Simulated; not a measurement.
## LuTiGe: parallel and opposed starts

Aim: find out whether LuTiGe carries moments, and which collinear order costs least.

Calculated with an electronic-structure code; PBE; plane-wave spin-polarised DFT, collinear, default PAW files, self-consistent single point.

## 1. The structure

Symmetry: P4/nmm, No. 129, tetragonal system. Conventional cell: a = 3.985 Å, b = 3.985 Å, c = 7.518 Å, α = 90.00°, β = 90.00°, γ = 90.00°. Nearest to Lu lie 5 Ge at 2.91 to 3.02 Å. Nearest to Ti lie 4 Ge at 2.75 Å and 4 Ti at 2.82 Å. Ge has 4 Ti at 2.75 Å and 5 Lu at 2.91 to 3.02 Å nearest. Farther neighbours are not listed.

## 2. Start 1: ferro ++

A self-consistent run from these starting moments shows which magnetic state they lead to.

All moments start parallel, the simplest order.

Input file input.yaml:

```yaml
crystal:
  lattice:
    - [3.984964095, 0.0, 0.0]
    - [0.0, 3.984964095, 0.0]
    - [0.0, 0.0, 7.51817995]
  atoms:
    - { symbol: Lu, position: [0.0, 0.5, 0.3469308] }
    - { symbol: Lu, position: [0.5, 0.0, 0.6530692] }
    - { symbol: Ti, position: [0.5, 0.5, 0.0], spin: 1.0 }
    - { symbol: Ti, position: [0.0, 0.0, 0.0], spin: 1.0 }
    - { symbol: Ge, position: [0.5, 0.0, 0.25176279] }
    - { symbol: Ge, position: [0.0, 0.5, 0.74823721] }
magnetization:
  spin_polarized: true
kpoints:
  mp_grid: { grid: [10, 10, 6] }
hamiltonian:
  xc: pbe
scf:
  occupations: { method: fermi_dirac, width: 0.15 }
checkpoint:
  write: ground.run
  compress: false
  write_wavefunctions: false
  write_every: 100000
```

Started as:

```sh
dft run input.yaml --threads 4 --pin off --max-ram 8192MiB --backend cpu --events-out ev --progress --plain --runs-dir out
```

Numbers of over 12 decimals in the logs are rounded to 6 here.

Output:

```text
band count auto-derived: 64 (N_el = 102.0; filled up to band 51; 63 by the electrons, moments and atoms)
Engine: dft, aarch64-unknown-linux-gnu
Pseudopotentials: kind: paw
Pseudopotential: Lu, paw, valence charge 25, recommended cutoff 420 eV (normal), Lu.paw
Pseudopotential: Ti, paw, valence charge 12, recommended cutoff 420 eV (normal), Ti.paw
Pseudopotential: Ge, paw, valence charge 14, recommended cutoff 420 eV (normal), Ge.paw
Functional definition: PBE
  parameter kappa = 0.804
  parameter beta = 0.066725
  exchange = pbe_x(kappa = kappa, mu = beta*pi^2/3)
  correlation = pbe_c(beta = beta)
Crystal: 6 atoms, lattice volume = 119.388 Å³
Basis set: ecut = 420 eV, 2361 PW (Γ)
Bands: 64, of which v1, the nominal top of the filled ones, is band 51 counted from 1 (50 counted from 0)
Symmetry: 16 space group operations
Space group: P4/nmm (ITA 129), of the structure as read, at distance tolerance 4.9e-5 Å
Magnetic group: BNS 129.411 (UNI 1071), of the structure as read, at distance tolerance 4.9e-5 Å
k-points: 84 of 600
Non-local potential: Lu, projectors of the file, l = 0: 3, l = 1: 2, l = 2: 2, l = 3: 3
Non-local potential: Ti, projectors of the file, l = 0: 3, l = 1: 2, l = 2: 3, l = 3: 1
Non-local potential: Ge, projectors of the file, l = 0: 2, l = 1: 2, l = 2: 3, l = 3: 1
PAW form: soft (Blöchl's): semilocal exchange-correlation on the pseudo side does not see the compensation charge
PAW one-centre angular grid: Lu, 590 points (default); XC on 64 Gauss nodes
PAW one-centre angular grid: Ti, 590 points (default); XC on 64 Gauss nodes
PAW one-centre angular grid: Ge, 590 points (default); XC on 64 Gauss nodes
Initial density: superposition of atomic densities (chi_scale 0.1, normalization cell, long waves kept (reshape's long-wave potential 0.01 eV rms))
Starting moments: Σ|m| = 2 μB on 2 of 6 sites
Initial wavefunctions: pseudopotential atomic-orbital guess
Functional: x = pbe(κ = 0.804, μ = 0.219515), c = pbe(β = 0.066725)
SCF iter   1: F=—  HF=-43059.116591 eV  |F-HF|=—  |Δ(HF+E_count)|=         —  Δρ=3.14e-2 (↑3.13e-2 ↓3.14e-2)  dr2=5.54e0  dr2_m=6.74e-1  M=0.327 μB ∫|m|=0.425 μB  β_m=0.30  ethr=3.10e-3  ⟨swp⟩=6.6  Hψ=47916  notcnv=0
Mixer restart at iter 1: flushing history
preconditioner: auto → Kerker (q_TF=auto, 2.658 Å⁻¹)  [metal: Δε(μ)=0.010 eV  Ē_g=14.449 eV  σ=0.150 eV  W_gap=0.02  n_scr=38 (ndim 8)  ℏωp=30.8 eV  f_vac=0.000  D(μ)=4.25/eV (n_scr^D=38)]
spin=Collinear: Kerker preconditioning applied to the charge; magnetization (m = ρ↑ − ρ↓) channel mixes plain (no charge-response kernel on spin).
SCF iter   2: F=—  HF=-43058.907475 eV  |F-HF|=—  |Δ(HF+E_count)|=   2.09e-1  Δρ=2.45e-2 (↑2.17e-2 ↓2.45e-2)  dr2=4.77e0  dr2_m=3.44e-1  M=0.302 μB ∫|m|=0.397 μB  β_m=0.65  ethr=3.10e-3  ⟨swp⟩=2.1  Hψ=13247  notcnv=0  defer=1
SCF iter   3: F=—  HF=-43058.706441 eV  |F-HF|=—  |Δ(HF+E_count)|=   2.01e-1  Δρ=6.98e-3 (↑6.98e-3 ↓6.83e-3)  dr2=9.99e-1  dr2_m=3.98e-3  M=0.168 μB ∫|m|=0.221 μB  β_m=0.56  ethr=3.10e-3  ⟨swp⟩=4.3  Hψ=21177  notcnv=0  defer=1
SCF iter   4: F=—  HF=-43058.354955 eV  |F-HF|=—  |Δ(HF+E_count)|=   3.51e-1  Δρ=5.87e-3 (↑5.06e-3 ↓5.87e-3)  dr2=1.78e-1  dr2_m=2.75e-3  M=0.097 μB ∫|m|=0.128 μB  β_m=0.49  ethr=9.79e-4  ⟨swp⟩=3.3  Hψ=24649  notcnv=0
SCF iter   5: F=—  HF=-43058.387677 eV  |F-HF|=—  |Δ(HF+E_count)|=   3.27e-2  Δρ=3.46e-3 (↑2.59e-3 ↓3.46e-3)  dr2=4.26e-2  dr2_m=7.75e-4  M=0.090 μB ∫|m|=0.116 μB  β_m=0.72  ethr=1.74e-4  ⟨swp⟩=2.2  Hψ=21944  notcnv=0
SCF iter   6: F=—  HF=-43058.457872 eV  |F-HF|=—  |Δ(HF+E_count)|=   7.02e-2  Δρ=1.25e-3 (↑1.25e-3 ↓9.89e-4)  dr2=1.03e-2  dr2_m=4.55e-5  M=0.089 μB ∫|m|=0.112 μB  β_m=0.75  ethr=4.18e-5  ⟨swp⟩=2.1  Hψ=21410  notcnv=0
SCF iter   7: F=—  HF=-43058.458816 eV  |F-HF|=—  |Δ(HF+E_count)|=   9.44e-4  Δρ=6.85e-4 (↑6.85e-4 ↓3.18e-4)  dr2=1.63e-3  dr2_m=7.76e-5  M=0.077 μB ∫|m|=0.098 μB  β_m=0.76  ethr=1.01e-5  ⟨swp⟩=2.0  Hψ=18934  notcnv=0
SCF iter   8: F=—  HF=-43058.458753 eV  |F-HF|=—  |Δ(HF+E_count)|=   6.37e-5  Δρ=3.17e-4 (↑2.04e-4 ↓3.17e-4)  dr2=1.77e-4  dr2_m=5.60e-5  M=0.061 μB ∫|m|=0.078 μB  β_m=0.88  ethr=1.60e-6  ⟨swp⟩=2.2  Hψ=19460  notcnv=0
SCF iter   9: F=—  HF=-43058.458820 eV  |F-HF|=—  |Δ(HF+E_count)|=   6.74e-5  Δρ=2.46e-4 (↑2.46e-4 ↓9.09e-5)  dr2=1.47e-4  dr2_m=2.80e-5  M=0.042 μB ∫|m|=0.054 μB  β_m=0.94  ethr=1.74e-7  ⟨swp⟩=2.7  Hψ=21540  notcnv=0
SCF iter  10: F=—  HF=-43058.458853 eV  |F-HF|=—  |Δ(HF+E_count)|=   3.28e-5  Δρ=1.73e-4 (↑1.73e-4 ↓9.99e-5)  dr2=5.98e-5  dr2_m=1.94e-5  M=0.030 μB ∫|m|=0.039 μB  β_m=0.97  ethr=1.44e-7  ⟨swp⟩=2.0  Hψ=15465  notcnv=0
SCF iter  11: F=—  HF=-43058.458878 eV  |F-HF|=—  |Δ(HF+E_count)|=   2.48e-5  Δρ=7.92e-5 (↑7.92e-5 ↓4.62e-5)  dr2=6.41e-5  dr2_m=4.87e-7  M=0.007 μB ∫|m|=0.009 μB  β_m=0.98  ethr=5.86e-8  ⟨swp⟩=2.3  Hψ=19973  notcnv=0
SCF iter  12: F=—  HF=-43058.458875 eV  |F-HF|=—  |Δ(HF+E_count)|=   2.41e-6  Δρ=3.84e-5 (↑2.36e-5 ↓3.84e-5)  dr2=9.45e-6  dr2_m=8.34e-8  M=0.002 μB ∫|m|=0.003 μB  β_m=0.96  ethr=5.86e-8  ⟨swp⟩=2.1  Hψ=19429  notcnv=0
SCF iter  13: F=—  HF=-43058.458875 eV  |F-HF|=—  |Δ(HF+E_count)|=   4.35e-7  Δρ=1.83e-5 (↑1.83e-5 ↓7.35e-6)  dr2=1.40e-6  dr2_m=7.68e-8  M=0.002 μB ∫|m|=0.002 μB  β_m=0.79  ethr=9.27e-9  ⟨swp⟩=2.3  Hψ=20062  notcnv=0
SCF iter  14: F=—  HF=-43058.458874 eV  |F-HF|=—  |Δ(HF+E_count)|=   4.66e-7  Δρ=7.83e-6 (↑7.83e-6 ↓3.45e-6)  dr2=1.70e-7  dr2_m=2.93e-8  M=0.001 μB ∫|m|=0.001 μB  β_m=0.90  ethr=1.37e-9  ⟨swp⟩=2.1  Hψ=19506  notcnv=0
SCF iter  15: F=—  HF=-43058.458874 eV  |F-HF|=—  |Δ(HF+E_count)|=   1.84e-8  Δρ=1.70e-6 (↑1.70e-6 ↓1.14e-6)  dr2=9.55e-9  dr2_m=1.18e-9  M=0.000 μB ∫|m|=0.000 μB  β_m=0.95  ethr=1.67e-10  ⟨swp⟩=2.2  Hψ=19785  notcnv=0
SCF iter  16: F=—  HF=-43058.458874 eV  |F-HF|=—  |Δ(HF+E_count)|=   2.37e-9  Δρ=8.91e-7 (↑7.43e-7 ↓8.91e-7)  dr2=1.50e-9  dr2_m=4.13e-10  M=0.000 μB ∫|m|=0.000 μB  β_m=0.85  ethr=9.36e-12  ⟨swp⟩=3.0  Hψ=25018  notcnv=0
SCF iter  17: F=-43058.458874 eV  HF=-43058.458874 eV  |F-HF|=1.46e-11  |Δ(HF+E_count)|=  5.24e-10  Δρ=3.56e-7 (↑3.56e-7 ↓2.72e-7)  dr2=2.23e-10  dr2_m=2.75e-11  M=-0.000 μB ∫|m|=0.000 μB  ethr=1.47e-12  ⟨swp⟩=2.6  Hψ=39448  notcnv=0
SCF 1 converged in 17 iterations: F = -43058.458874 eV  dr2 = 2.23e-10
  greatest PAW one-centre occupation: 0.999 electrons in one spin orbital (limit 2), on the Ti atom at site 3 (counted from 0), in its partial waves of l = 0
WARN: the starting moments were not kept: the SCF closed with an absolute magnetisation of 7.8e-5 μB, where they sum to 2 μB in size (2 sites). That is at most 0.1 of that sum. Measured as dr2_m measures the in/out step, that magnetisation stands 3.6e-10 eV from none, at or under the dr2_threshold of 1.0e-7 eV: it is no larger than a step whose dr2_m would equal this threshold. The system may hold no moment; this SCF [...]
SCF converged after 17 iterations
Magnetization: -0.0000 μB (51.0000 up, 51.0000 down)
Absolute magnetization: 0.0001 μB (∫|ρ↑−ρ↓|, with the PAW one-centre terms)
Spin contamination: 0.0000 ħ² per cell (⟨S²⟩ above its minimum at these occupations)
Per-site moments (μB) at R_I (Å): [(-6.929537174949469e-6, 1.199226), (-6.929537175217092e-6, 1.199226), (1.3697763777633612e-5, 1.133637), (1.3697763777676267e-5, 1.133637), (1.1536432001287732e-6, 1.133637), (1.1536432007578186e-6, 1.133637)]
Free energy (F): -43058.458874 eV
Harris-Foulkes:  -43058.458874 eV  (|F-HF|=1.46e-11)
Internal energy: -43058.051050 eV  (E = F + TS)
E sigma→0 (E₀):  -43058.254962 eV
Entropy (-TS):   -0.407824 eV (-67.971 meV/atom)
Fermi energy:    13.970867 eV
--- Per-component energies (eV) ---
  E_band       = -406.507273
  E_kinetic    = 1611.088034
  E_local      = -19018.210463  (includes V_loc(G=0)·N_el)
  E_nonlocal   = 2005.181878
  E_hartree    = 8077.303855
  E_xc         = -786.351871
  E_vxc        = -895.039537  (∫ρ·V_xc dr)
  E_paw        = -20883.937962  (= ΣΔE_a)
  E_vpaw       = -264.136940  (= ΣTr[D̂ρ^β])
  E_aug_tail   = 0.000974  (compensation charges beyond the density's cutoff)
  E_ewald      = -14063.125495
  E_smearing   = -0.407824  (= −TS)
  E_closure    = 0.000000  (closes the sum)
  Σ components = -43058.458874   (vs F -43058.458874, Δ=0.00e0)
```

Run time: 50 s. Hardware: 4 threads of Arm Neoverse V1, shared host; peak memory 1.1 GiB.

Reading the cycles: dr2 is the Hartree energy of the density residual (eV), the measure of convergence; HF is the Harris–Foulkes estimate of the energy, which meets the free energy F at convergence.

The site moment vanishes on all atoms.

The run ends non-magnetic by the rule used here (no moment over 0.15 μB; the largest is 0.000).

## 3. Start 2: antiferro +−

Now an order with opposed moments, at the same cutoff and smearing.

Changes to input.yaml since step 2:

```diff
@@ -9,3 +9,3 @@
     - { symbol: Ti, position: [0.5, 0.5, 0.0], spin: 1.0 }
-    - { symbol: Ti, position: [0.0, 0.0, 0.0], spin: 1.0 }
+    - { symbol: Ti, position: [0.0, 0.0, 0.0], spin: -1.0 }
     - { symbol: Ge, position: [0.5, 0.0, 0.25176279] }
```

Output:

```text
[...]
Crystal: 6 atoms, lattice volume = 119.388 Å³
Basis set: ecut = 420 eV, 2361 PW (Γ)
Bands: 64, of which v1, the nominal top of the filled ones, is band 51 counted from 1 (50 counted from 0)
Symmetry: 8 space group operations
[...]
k-points: 84 of 600 (time reversal used)
[...]
Starting moments: Σ|m| = 2 μB on 2 of 6 sites
Starting magnetic order: antiferromagnet; an inversion exchanges its spin sublattices: spin-degenerate at every k-point
[...]
SCF iter   1: F=—  HF=-43059.159124 eV  |F-HF|=—  |Δ(HF+E_count)|=         —  Δρ=3.24e-2 (↑3.24e-2 ↓3.24e-2)  dr2=5.59e0  dr2_m=7.44e-1  M=-0.000 μB ∫|m|=0.283 μB  β_m=0.30  ethr=3.10e-3  ⟨swp⟩=6.6  Hψ=48617  notcnv=0  defer=4
[...]
SCF iter  13: F=-43058.458874 eV  HF=-43058.458874 eV  |F-HF|=3.16e-8  |Δ(HF+E_count)|=   6.96e-9  Δρ=1.61e-6 (↑1.61e-6 ↓1.60e-6)  dr2=1.27e-8  dr2_m=2.98e-12  M=-0.000 μB ∫|m|=0.000 μB  ethr=2.56e-11  ⟨swp⟩=2.4  Hψ=45715  notcnv=0
SCF 1 converged in 13 iterations: F = -43058.458874 eV  dr2 = 1.27e-8
[...]
the search or the solves at the SCF's close seem to have found levels that the self-consistency loop had missed (the run counts 2). By its estimate they hold under 1e-12 electrons; where the run keeps them, the occupations were computed again with them
[...]
SCF converged after 13 iterations
Magnetization: -0.0000 μB (51.0000 up, 51.0000 down)
Absolute magnetization: 0.0000 μB (∫|ρ↑−ρ↓|, with the PAW one-centre terms)
[...]
Per-site moments (μB) at R_I (Å): [(2.1060836420204732e-7, 1.199226), (2.1060836477744416e-7, 1.199226), (-3.305395091732321e-6, 1.133637), (6.306922536877798e-7, 1.133637), (-1.7191507662593268e-8, 1.133637), (-1.7191508065862342e-8, 1.133637)]
Free energy (F): -43058.458874 eV
[...]
Internal energy: -43058.051050 eV  (E = F + TS)
E sigma→0 (E₀):  -43058.254962 eV
Entropy (-TS):   -0.407825 eV (-67.971 meV/atom)
Fermi energy:    13.970873 eV
[...]
--- Band table (eV; the first three rows and the last of 168) ---
  k-point 0 ↑: bands = [... 47 lower, 13.0810, 13.2100, 13.5309, 14.0510, 14.0510, 15.1026, 15.6897, 15.6897, ... 9 higher]
  k-point 1 ↑: bands = [... 47 lower, 13.1545, 13.2117, 13.7932, 13.9969, 13.9969, 14.7986, 15.7090, 15.7090, ... 9 higher]
  k-point 2 ↑: bands = [... 47 lower, 13.2149, 13.3647, 13.8832, 13.8832, 14.0417, 14.2895, 15.8102, 15.8102, ... 9 higher]
  k-point 83 ↓: bands = [... 47 lower, 11.9119, 12.9910, 12.9910, 13.7809, 13.7809, 14.0230, 14.0230, 15.7786, ... 9 higher]
```

Run time: 4.2 min. Hardware: 4 threads; peak memory 1.5 GiB; 17 min of CPU time.

The site moment vanishes on all atoms.

The run ends non-magnetic by the rule used here (no moment over 0.15 μB; the largest is 0.000).

## 4. Results

| Item | Value |
| --- | --- |
| lowest state found | non-magnetic |
| starts that kept a moment | 0 of 2 |

None of the 2 starts keeps a moment, so these runs find no magnetism at this level; orders in larger cells may still exist. The runs' energies spread over under 0.001 meV an atom.

To bear in mind: Only free energies at a smearing of 0.15 eV are compared; with states at the Fermi level the differences shift at zero width. Only 1 distinct collinear end states were compared; further patterns, canted and longer-period orders are not in the ranking. The cell is a computed entry of a database, at its computed volume; whether it is the phase that this substance takes at low temperature was not checked, so the results belong to this structure alone.

[Logs and program files are shortened in this print: banners, set-up blocks, solver, clock and traceback lines can be left out without a mark of their own.]

[Logs are printed without paths, hosts, clocks, repeated set-up lines and the standing remarks that a program may print on its own settings, such as how far it seeks lower states.]

[Hosts, paths, dates, database ids (printed as entryN), source tags and the programs' standing remarks are cut or masked in the printed files.]

[Where a cell is said to come from a database of computed structures, the database is the Materials Project.]
